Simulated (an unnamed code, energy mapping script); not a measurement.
# Spin model of VCl2O monolayer from collinear orders, part 2 of 3

Wanted: the magnetic order of VCl2O monolayer, its couplings and an estimate of its ordering temperature, by PBE+U (4.16 eV).

PBE with U = 4.16 eV on V d, ortho-atomic projectors; plane waves, U on orthogonalised atomic orbitals unless named otherwise, collinear spin, no spin–orbit coupling.

So far. Step 4 (Parallel start in cell A (8 atoms)): The run ends ferromagnetic.

### Step 5. Order 2: compensated +−, cell A of 8 atoms

This order reverses 2 of the 2 neighbours at 3.50 Å, 0 of the 2 neighbours at 3.74 Å and 4 of the 4 neighbours at 5.12 Å, counted for an average magnetic atom.

input.yaml

```yaml
crystal:
  lattice:
    - [3.73957, 0.0, 0.0]
    - [0.0, 7.00612, 0.0]
    - [0.0, 0.0, 18.309677]
  atoms:
    - { symbol: V, position: [0.062003, 0.0, 0.5], spin: 2.0 }
    - { symbol: V, position: [0.062003, 0.5, 0.5], spin: -2.0 }
    - { symbol: Cl, position: [0.004547, 0.25, 0.409619] }
    - { symbol: Cl, position: [0.004547, 0.75, 0.409619] }
    - { symbol: Cl, position: [0.004547, 0.25, 0.590381] }
    - { symbol: Cl, position: [0.004547, 0.75, 0.590381] }
    - { symbol: O, position: [0.513588, 0.0, 0.5] }
    - { symbol: O, position: [0.513588, 0.5, 0.5] }
magnetization:
  spin_polarized: true
kpoints:
  mp_grid: { grid: [7, 4, 1] }
hamiltonian:
  xc: pbe
  hubbard:
    sites:
      - { species: V, l: d, u_eff: 4.16 }
      - { site: 0, l: d, u_eff: 4.16, starting_ns: [{ spin: up, occupation_matrix: v1_major }, { spin: down, occupation_matrix: v1_minor }] }
      - { site: 1, l: d, u_eff: 4.16, starting_ns: [{ spin: up, occupation_matrix: v1_minor }, { spin: down, occupation_matrix: v1_major }] }
    projectors: ortho-atomic
    occupation_matrices:
      v1_major:
        matrix:
          - [0.844, 0.0, 0.0, 0.266, 0.0]
          - [0.0, 0.31, 0.0, 0.0, 0.0]
          - [0.0, 0.0, 0.295, 0.0, 0.0]
          - [0.266, 0.0, 0.0, 0.522, 0.0]
          - [0.0, 0.0, 0.0, 0.0, 0.322]
      v1_minor:
        matrix:
          - [0.107, 0.0, 0.0, -0.11, 0.0]
          - [0.0, 0.187, 0.0, 0.0, 0.0]
          - [0.0, 0.0, 0.245, 0.0, 0.0]
          - [-0.11, 0.0, 0.0, 0.249, 0.0]
          - [0.0, 0.0, 0.0, 0.0, 0.19]
scf:
  occupations: { method: fermi_dirac, width: 0.03 }
output:
  eigenvalues: true
  write_density: true
  write_potential: true
  elf: true
  volumetric_format: npy
```

On the command line:

```console
> dft run input.yaml --threads 4 --pin off --max-ram 8192MiB --backend cpu --events-out ev --progress --plain --runs-dir out
```

Numbers of over 12 decimals in the logs are rounded to 6 here.

The program printed:

```text
[...]
Crystal: 8 atoms, lattice volume = 479.711 Å³
Basis set: ecut = 420 eV, 9371 PW (Γ)
Bands: 43, of which v1, the nominal top of the filled ones, is band 33 counted from 1 (32 counted from 0)
Symmetry: 4 space group operations
[...]
k-points: 12 of 28 (time reversal used)
[...]
Starting moments: Σ|m| = 4 μB on 2 of 8 sites
Starting magnetic order: antiferromagnet; a translation exchanges its spin sublattices: spin-degenerate at every k-point
[...]
SCF iter   1: F=—  HF=-11284.384241 eV  |F-HF|=—  |Δ(HF+E_count)|=         —  Δρ=4.46e-2 (↑4.46e-2 ↓4.46e-2)  dr2=3.09e1  dr2_m=2.11e0  M=0.000 μB ∫|m|=2.547 μB  β_m=0.30  ethr=3.10e-3  ⟨swp⟩=7.2  Hψ=2217  notcnv=0
[...]
SCF iter  17: F=-11278.742517 eV  HF=-11278.742517 eV  |F-HF|=5.64e-10  |Δ(HF+E_count)|=   1.86e-8  Δρ=2.73e-7 (↑2.73e-7 ↓2.73e-7)  dr2=9.49e-10  dr2_m=1.22e-10  M=0.000 μB ∫|m|=3.144 μB  ethr=7.63e-11  ⟨swp⟩=1.0  Hψ=1440  notcnv=0
SCF 1 converged in 17 iterations: F = -11278.742517 eV  dr2 = 9.49e-10
[...]
SCF converged after 17 iterations
Magnetization: 0.0000 μB (33.0000 up, 33.0000 down)
Absolute magnetization: 3.1424 μB (∫|ρ↑−ρ↓|, with the PAW one-centre terms)
[...]
Per-site moments (μB) at R_I (Å): [(0.828178, 0.696603), (-0.828178, 0.696603), (2.3294819287569806e-17, 0.997921), (-3.675027266285245e-17, 0.997921), (-5.107579327711201e-17, 0.997921), (4.0624719030035756e-17, 0.997921), (-0.169821, 0.696603), (0.169821, 0.696603)]
Free energy (F): -11278.742517 eV
[...]
Internal energy: -11278.742517 eV  (E = F + TS)
E sigma→0 (E₀):  -11278.742517 eV
Fermi energy:    -3.257268 eV
[...]
--- Specified on-site occupations, and those of the state reported ---
  electrons in the specified blocks: 6.5420 specified, 6.5371 found
[...]
--- Band table (eV; the first three rows and the last of 24) ---
  k-point 0 ↑: bands = [... 29 lower, -4.7118, -4.6176, -4.3859, -4.3091, -2.2475, -2.1890, -1.1376, -1.0719, ... 6 higher]
  k-point 1 ↑: bands = [... 29 lower, -4.6627, -4.6152, -4.4100, -4.3828, -2.2147, -2.1996, -1.1071, -1.0942, ... 6 higher]
  k-point 2 ↑: bands = [... 29 lower, -4.5656, -4.5210, -4.4987, -4.4768, -2.2295, -2.1498, -1.1253, -1.1189, ... 6 higher]
  k-point 11 ↓: bands = [... 29 lower, -4.8742, -4.7391, -4.7387, -4.7107, -0.8711, -0.8338, -0.8135, -0.2650, ... 6 higher]
Occupation matrices written to <dir>
```

It took 11 s on 4 threads of Arm Neoverse V2, shared host; peak memory 1.2 GiB.

Spin moment in the sphere by atom:

```
atom  spin moment in the sphere (μB)
  V1                           0.828
  V2                          -0.828
 Cl3                           0.000
 Cl4                           0.000
 Cl5                           0.000
 Cl6                           0.000
  O7                          -0.170
  O8                           0.170
```

The run ends antiferromagnetic, 4.89 meV a magnetic atom above the parallel order of its cell.

Spin density in the ca plane at fractional y = 0.000, with atoms of V and O within 0.2 Å of it.

Ten even steps from '0' (-0.2 e/Å³) to '9' (1.2 e/Å³), each cell a mean:
```
11111111111111111111222221111111111111111111
11111111111111111111111111111111111111111111
11111111111111111111111111111111111111111111
11111111111111111111100011111111111111111111
11111111111111111111100111111111111111111111
11111111111111111111111111111111111111111111
11111111111111111112355421111111111111111111
11111111111111111112589731111111111111111111
```
Columns run along c (18.3 Å), rows up along a (3.7 Å). Atoms in or near the plane, at fractional coordinates: V at (0.50, 0.06), O at (0.50, 0.51).

ELF in the ca plane at fractional y = 0.000, with atoms of V and O within 0.2 Å of it. It is the smooth field of the valence electrons, not physical close to the nuclei.

Values, 5 rows by 16 columns, each cell a mean:
```
0.00 0.00 0.00 0.00 0.00 0.01 0.04 0.23 0.30 0.05 0.01 0.00 0.00 0.00 0.00 0.00
0.00 0.00 0.00 0.00 0.00 0.00 0.02 0.51 0.61 0.05 0.00 0.00 0.00 0.00 0.00 0.00
0.00 0.00 0.00 0.00 0.00 0.00 0.04 0.65 0.67 0.11 0.00 0.00 0.00 0.00 0.00 0.00
0.00 0.00 0.00 0.00 0.00 0.00 0.03 0.32 0.39 0.05 0.00 0.00 0.00 0.00 0.00 0.00
0.00 0.00 0.00 0.00 0.00 0.01 0.05 0.52 0.62 0.07 0.01 0.00 0.00 0.00 0.00 0.00
```
Columns run along c (18.3 Å), rows up along a (3.7 Å). Atoms in or near the plane, at fractional coordinates: V at (0.50, 0.06), O at (0.50, 0.51).

### Step 6. Order 3: parallel, cell B of 8 atoms

The parallel order again, as the reference for this cell.

This run holds the same structure in another cell (a 3.740 → 7.479 Å, b 7.006 → 3.503 Å).

input.yaml

```yaml
crystal:
  lattice:
    - [7.47914, 0.0, 0.0]
    - [0.0, 3.50306, 0.0]
    - [0.0, 0.0, 18.309677]
  atoms:
    - { symbol: V, position: [0.0310015, 0.0, 0.5], spin: 2.0 }
    - { symbol: V, position: [0.5310015, 0.0, 0.5], spin: 2.0 }
    - { symbol: Cl, position: [0.0022735, 0.5, 0.409619] }
    - { symbol: Cl, position: [0.5022735, 0.5, 0.409619] }
    - { symbol: Cl, position: [0.0022735, 0.5, 0.590381] }
    - { symbol: Cl, position: [0.5022735, 0.5, 0.590381] }
    - { symbol: O, position: [0.256794, 0.0, 0.5] }
    - { symbol: O, position: [0.756794, 0.0, 0.5] }
magnetization:
  spin_polarized: true
kpoints:
  mp_grid: { grid: [4, 7, 1] }
hamiltonian:
  xc: pbe
  hubbard:
    sites:
      - { species: V, l: d, u_eff: 4.16 }
      - { site: 0, l: d, u_eff: 4.16, starting_ns: [{ spin: up, occupation_matrix: v1_major }, { spin: down, occupation_matrix: v1_minor }] }
      - { site: 1, l: d, u_eff: 4.16, starting_ns: [{ spin: up, occupation_matrix: v1_major }, { spin: down, occupation_matrix: v1_minor }] }
    projectors: ortho-atomic
    occupation_matrices:
      v1_major:
        matrix:
          - [0.844, 0.0, 0.0, 0.266, 0.0]
          - [0.0, 0.31, 0.0, 0.0, 0.0]
          - [0.0, 0.0, 0.295, 0.0, 0.0]
          - [0.266, 0.0, 0.0, 0.522, 0.0]
          - [0.0, 0.0, 0.0, 0.0, 0.322]
      v1_minor:
        matrix:
          - [0.107, 0.0, 0.0, -0.11, 0.0]
          - [0.0, 0.187, 0.0, 0.0, 0.0]
          - [0.0, 0.0, 0.245, 0.0, 0.0]
          - [-0.11, 0.0, 0.0, 0.249, 0.0]
          - [0.0, 0.0, 0.0, 0.0, 0.19]
scf:
  occupations: { method: fermi_dirac, width: 0.03 }
output:
  eigenvalues: true
```

The program printed:

```text
[...]
Crystal: 8 atoms, lattice volume = 479.711 Å³
Basis set: ecut = 420 eV, 9395 PW (Γ)
Bands: 43, of which v1, the nominal top of the filled ones, is band 33 counted from 1 (32 counted from 0)
Symmetry: 8 space group operations
[...]
k-points: 12 of 28 (time reversal used)
[...]
Starting moments: Σ|m| = 4 μB on 2 of 8 sites
[...]
k-point 1 ↑: bands = [... 29 lower, -4.7725, -4.6873, -4.5541, -4.5187, -4.3835, -2.3193, -2.0638, -0.8999, ... 6 higher]
  k-point 2 ↑: bands = [... 29 lower, -4.9626, -4.8133, -4.6938, -4.4499, -4.4333, -2.1994, -2.1632, -0.9570, ... 6 higher]
  k-point 11 ↓: bands = [... 29 lower, -4.8028, -4.3475, -4.3475, -0.4501, -0.4501, -0.4444, -0.4444, 0.0534, ... 6 higher]
Occupation matrices written to <dir>
[key lines of the parts left out:]
SCF converged after 17 iterations
Magnetization: 2.0000 μB (34.0000 up, 32.0000 down)
Free energy (F): -11278.752494 eV
Fermi energy:    -3.296666 eV
```

The job ended after 16 s (4 threads; peak memory 1.1 GiB; 62 s of CPU time).

The run ends ferromagnetic. For each magnetic atom its energy differs from the parallel run of the first cell by -0.10 meV, an error that one common reference would have brought in.

### Step 7. Run 4 (compensated +−; cell B, 8 atoms)

This order reverses 0 of the 2 neighbours at 3.50 Å, 2 of the 2 neighbours at 3.74 Å and 4 of the 4 neighbours at 5.12 Å, counted for an average magnetic atom.

Edit input.yaml of step 6 so:

```diff
@@ -7,3 +7,3 @@
     - { symbol: V, position: [0.0310015, 0.0, 0.5], spin: 2.0 }
-    - { symbol: V, position: [0.5310015, 0.0, 0.5], spin: 2.0 }
+    - { symbol: V, position: [0.5310015, 0.0, 0.5], spin: -2.0 }
     - { symbol: Cl, position: [0.0022735, 0.5, 0.409619] }
@@ -24,3 +24,3 @@
       - { site: 0, l: d, u_eff: 4.16, starting_ns: [{ spin: up, occupation_matrix: v1_major }, { spin: down, occupation_matrix: v1_minor }] }
-      - { site: 1, l: d, u_eff: 4.16, starting_ns: [{ spin: up, occupation_matrix: v1_major }, { spin: down, occupation_matrix: v1_minor }] }
+      - { site: 1, l: d, u_eff: 4.16, starting_ns: [{ spin: up, occupation_matrix: v1_minor }, { spin: down, occupation_matrix: v1_major }] }
     projectors: ortho-atomic
```

The program printed:

```text
[...]
Crystal: 8 atoms, lattice volume = 479.711 Å³
Basis set: ecut = 420 eV, 9395 PW (Γ)
Bands: 43, of which v1, the nominal top of the filled ones, is band 33 counted from 1 (32 counted from 0)
Symmetry: 4 space group operations
[...]
k-points: 12 of 28 (time reversal used)
[...]
Starting moments: Σ|m| = 4 μB on 2 of 8 sites
[...]
k-point 1 ↑: bands = [... 29 lower, -4.6958, -4.6298, -4.5235, -4.4187, -1.8998, -1.6933, -0.7907, -0.5724, ... 6 higher]
  k-point 2 ↑: bands = [... 29 lower, -4.8407, -4.7361, -4.5452, -4.4683, -1.8118, -1.7869, -0.8187, -0.6063, ... 6 higher]
  k-point 11 ↓: bands = [... 29 lower, -4.7820, -4.7740, -4.3215, -4.2535, -1.5037, -1.4699, -0.5594, -0.5069, ... 6 higher]
Occupation matrices written to <dir>
[key lines of the parts left out:]
SCF converged after 16 iterations
Magnetization: 0.0000 μB (33.0000 up, 33.0000 down)
Free energy (F): -11278.739657 eV
Fermi energy:    -3.104903 eV
```

The job ended after 8.1 s (4 threads; peak memory 1 GiB; 30 s of CPU time).

The run ends antiferromagnetic, 6.42 meV a magnetic atom above the parallel order of its cell.

### Step 8. Order 5: parallel, cell C of 8 atoms

The parallel order again, as the reference for this cell.

This run holds the same structure in another cell (a 7.479 → 5.124 Å, b 3.503 → 7.006 Å, γ 90.0 → 46.9°).

input.yaml

```yaml
crystal:
  lattice:
    - [3.73957, 3.50306, 0.0]
    - [0.0, 7.00612, 0.0]
    - [0.0, 0.0, 18.309677]
  atoms:
    - { symbol: V, position: [0.062003, 0.9689985, 0.5], spin: 2.0 }
    - { symbol: V, position: [0.062003, 0.4689985, 0.5], spin: 2.0 }
    - { symbol: Cl, position: [0.004547, 0.2477265, 0.409619] }
    - { symbol: Cl, position: [0.004547, 0.7477265, 0.409619] }
    - { symbol: Cl, position: [0.004547, 0.2477265, 0.590381] }
    - { symbol: Cl, position: [0.004547, 0.7477265, 0.590381] }
    - { symbol: O, position: [0.513588, 0.743206, 0.5] }
    - { symbol: O, position: [0.513588, 0.243206, 0.5] }
magnetization:
  spin_polarized: true
kpoints:
  mp_grid: { grid: [7, 7, 1] }
hamiltonian:
  xc: pbe
  hubbard:
    sites:
      - { species: V, l: d, u_eff: 4.16 }
      - { site: 0, l: d, u_eff: 4.16, starting_ns: [{ spin: up, occupation_matrix: v1_major }, { spin: down, occupation_matrix: v1_minor }] }
      - { site: 1, l: d, u_eff: 4.16, starting_ns: [{ spin: up, occupation_matrix: v1_major }, { spin: down, occupation_matrix: v1_minor }] }
    projectors: ortho-atomic
    occupation_matrices:
      v1_major:
        matrix:
          - [0.844, 0.0, 0.0, 0.266, 0.0]
          - [0.0, 0.31, 0.0, 0.0, 0.0]
          - [0.0, 0.0, 0.295, 0.0, 0.0]
          - [0.266, 0.0, 0.0, 0.522, 0.0]
          - [0.0, 0.0, 0.0, 0.0, 0.322]
      v1_minor:
        matrix:
          - [0.107, 0.0, 0.0, -0.11, 0.0]
          - [0.0, 0.187, 0.0, 0.0, 0.0]
          - [0.0, 0.0, 0.245, 0.0, 0.0]
          - [-0.11, 0.0, 0.0, 0.249, 0.0]
          - [0.0, 0.0, 0.0, 0.0, 0.19]
scf:
  occupations: { method: fermi_dirac, width: 0.03 }
output:
  eigenvalues: true
```

The program printed:

```text
[...]
Crystal: 8 atoms, lattice volume = 479.711 Å³
Basis set: ecut = 420 eV, 9435 PW (Γ)
Bands: 43, of which v1, the nominal top of the filled ones, is band 33 counted from 1 (32 counted from 0)
Symmetry: 8 space group operations
[...]
k-points: 16 of 49 (time reversal used)
[...]
Starting moments: Σ|m| = 4 μB on 2 of 8 sites
[...]
k-point 1 ↑: bands = [... 29 lower, -5.1324, -4.7340, -4.5188, -4.4184, -4.3904, -2.2603, -1.9898, -0.9238, ... 6 higher]
  k-point 2 ↑: bands = [... 29 lower, -4.8930, -4.8651, -4.4727, -4.4325, -4.3136, -2.0040, -1.8856, -1.1064, ... 6 higher]
  k-point 15 ↓: bands = [... 29 lower, -4.7514, -4.5153, -4.3537, -1.2312, -0.9286, -0.3006, -0.2315, -0.1044, ... 6 higher]
Occupation matrices written to <dir>
[key lines of the parts left out:]
SCF converged after 17 iterations
Magnetization: 2.0000 μB (34.0000 up, 32.0000 down)
Free energy (F): -11278.751988 eV
Fermi energy:    -3.290189 eV
```

Wall time 23 s (4 threads); peak memory 1.2 GiB; 89 s of CPU time.

The run ends ferromagnetic. For each magnetic atom its energy differs from the parallel run of the first cell by 0.15 meV, an error that one common reference would have brought in.

### Step 9. Compensated +− start in cell C (8 atoms)

This order reverses 2 of the 2 neighbours at 3.50 Å, 2 of the 2 neighbours at 3.74 Å and 0 of the 4 neighbours at 5.12 Å, counted for an average magnetic atom.

Edit input.yaml of step 8 so:

```diff
@@ -7,3 +7,3 @@
     - { symbol: V, position: [0.062003, 0.9689985, 0.5], spin: 2.0 }
-    - { symbol: V, position: [0.062003, 0.4689985, 0.5], spin: 2.0 }
+    - { symbol: V, position: [0.062003, 0.4689985, 0.5], spin: -2.0 }
     - { symbol: Cl, position: [0.004547, 0.2477265, 0.409619] }
@@ -24,3 +24,3 @@
       - { site: 0, l: d, u_eff: 4.16, starting_ns: [{ spin: up, occupation_matrix: v1_major }, { spin: down, occupation_matrix: v1_minor }] }
-      - { site: 1, l: d, u_eff: 4.16, starting_ns: [{ spin: up, occupation_matrix: v1_major }, { spin: down, occupation_matrix: v1_minor }] }
+      - { site: 1, l: d, u_eff: 4.16, starting_ns: [{ spin: up, occupation_matrix: v1_minor }, { spin: down, occupation_matrix: v1_major }] }
     projectors: ortho-atomic
```

The program printed:

```text
[...]
Crystal: 8 atoms, lattice volume = 479.711 Å³
Basis set: ecut = 420 eV, 9435 PW (Γ)
Bands: 43, of which v1, the nominal top of the filled ones, is band 33 counted from 1 (32 counted from 0)
Symmetry: 4 space group operations
[...]
k-points: 16 of 49 (time reversal used)
[...]
Starting moments: Σ|m| = 4 μB on 2 of 8 sites
[...]
k-point 1 ↑: bands = [... 29 lower, -4.7593, -4.5631, -4.4682, -4.4298, -1.8785, -1.6314, -0.6302, -0.5649, ... 6 higher]
  k-point 2 ↑: bands = [... 29 lower, -4.8892, -4.5588, -4.4693, -4.3673, -1.7068, -1.5770, -0.7550, -0.3920, ... 6 higher]
  k-point 15 ↓: bands = [... 29 lower, -5.0042, -4.6971, -4.4824, -4.3335, -1.9759, -1.6705, -0.8230, -0.6305, ... 6 higher]
Occupation matrices written to <dir>
[key lines of the parts left out:]
SCF converged after 16 iterations
Magnetization: 0.0000 μB (33.0000 up, 33.0000 down)
Free energy (F): -11278.736343 eV
Fermi energy:    -3.115288 eV
```

Elapsed: 12 s, on 4 threads; peak memory 1.1 GiB; 44 s of CPU time.

The run ends antiferromagnetic, 7.82 meV a magnetic atom above the parallel order of its cell.

### Step 10. Order 7: parallel, cell D of 12 atoms

The parallel order again, as the reference for this cell.

input.yaml

```yaml
crystal:
  lattice:
    - [3.73957, 3.50306, 0.0]
    - [0.0, 10.50918, 0.0]
    - [0.0, 0.0, 18.309677]
  atoms:
    - { symbol: V, position: [0.062003, 0.979332333, 0.5], spin: 2.0 }
    - { symbol: V, position: [0.062003, 0.312665667, 0.5], spin: 2.0 }
    - { symbol: V, position: [0.062003, 0.645999, 0.5], spin: 2.0 }
    - { symbol: Cl, position: [0.004547, 0.165151, 0.409619] }
    - { symbol: Cl, position: [0.004547, 0.498484333, 0.409619] }
    - { symbol: Cl, position: [0.004547, 0.831817667, 0.409619] }
    - { symbol: Cl, position: [0.004547, 0.165151, 0.590381] }
    - { symbol: Cl, position: [0.004547, 0.498484333, 0.590381] }
    - { symbol: Cl, position: [0.004547, 0.831817667, 0.590381] }
    - { symbol: O, position: [0.513588, 0.828804, 0.5] }
    - { symbol: O, position: [0.513588, 0.162137333, 0.5] }
    - { symbol: O, position: [0.513588, 0.495470667, 0.5] }
magnetization:
  spin_polarized: true
kpoints:
  mp_grid: { grid: [7, 4, 1] }
hamiltonian:
  xc: pbe
  hubbard:
    sites:
      - { species: V, l: d, u_eff: 4.16 }
      - { site: 0, l: d, u_eff: 4.16, starting_ns: [{ spin: up, occupation_matrix: v1_major }, { spin: down, occupation_matrix: v1_minor }] }
      - { site: 1, l: d, u_eff: 4.16, starting_ns: [{ spin: up, occupation_matrix: v1_major }, { spin: down, occupation_matrix: v1_minor }] }
      - { site: 2, l: d, u_eff: 4.16, starting_ns: [{ spin: up, occupation_matrix: v1_major }, { spin: down, occupation_matrix: v1_minor }] }
    projectors: ortho-atomic
    occupation_matrices:
      v1_major:
        matrix:
          - [0.844, 0.0, 0.0, 0.266, 0.0]
          - [0.0, 0.31, 0.0, 0.0, 0.0]
          - [0.0, 0.0, 0.295, 0.0, 0.0]
          - [0.266, 0.0, 0.0, 0.522, 0.0]
          - [0.0, 0.0, 0.0, 0.0, 0.322]
      v1_minor:
        matrix:
          - [0.107, 0.0, 0.0, -0.11, 0.0]
          - [0.0, 0.187, 0.0, 0.0, 0.0]
          - [0.0, 0.0, 0.245, 0.0, 0.0]
          - [-0.11, 0.0, 0.0, 0.249, 0.0]
          - [0.0, 0.0, 0.0, 0.0, 0.19]
scf:
  occupations: { method: fermi_dirac, width: 0.03 }
output:
  eigenvalues: true
```

The program printed:

```text
[...]
Crystal: 12 atoms, lattice volume = 719.567 Å³
Basis set: ecut = 420 eV, 14093 PW (Γ)
Bands: 65, of which v1, the nominal top of the filled ones, is band 50 counted from 1 (49 counted from 0)
Symmetry: 6 space group operations
[...]
k-points: 15 of 28 (time reversal used)
[...]
Starting moments: Σ|m| = 6 μB on 3 of 12 sites
[...]
k-point 1 ↑: bands = [... 46 lower, -4.4757, -4.4675, -4.4365, -4.4242, -4.3967, -2.2248, -1.9809, -1.5314, ... 11 higher]
  k-point 2 ↑: bands = [... 46 lower, -4.4730, -4.4730, -4.3708, -4.2912, -4.2912, -1.9028, -1.9028, -1.8180, ... 11 higher]
  k-point 14 ↓: bands = [... 46 lower, -4.4318, -4.4205, -0.8716, -0.7501, -0.7452, -0.6994, -0.2584, -0.2057, ... 11 higher]
Occupation matrices written to <dir>
[key lines of the parts left out:]
SCF converged after 17 iterations
Magnetization: 3.0000 μB (51.0000 up, 48.0000 down)
Free energy (F): -16918.127986 eV
Fermi energy:    -3.286929 eV
```

Elapsed: 49 s, on 4 threads; peak memory 2.1 GiB.

The run ends ferromagnetic. For each magnetic atom its energy differs from the parallel run of the first cell by 0.15 meV, an error that one common reference would have brought in.

(Part 2 of 3 ends here.)

[Logs and program files are shortened in this print: banners, set-up blocks, solver, clock and traceback lines can be left out without a mark of their own.]

[Logs are printed without paths, hosts, clocks, repeated set-up lines and the standing remarks that a program may print on its own settings, such as how far it seeks lower states.]

[Hosts, paths, dates, database ids (printed as entryN), source tags and the programs' standing remarks are cut or masked in the printed files.]

[Where a cell is said to come from a database of computed structures, the database is the Materials Project.]
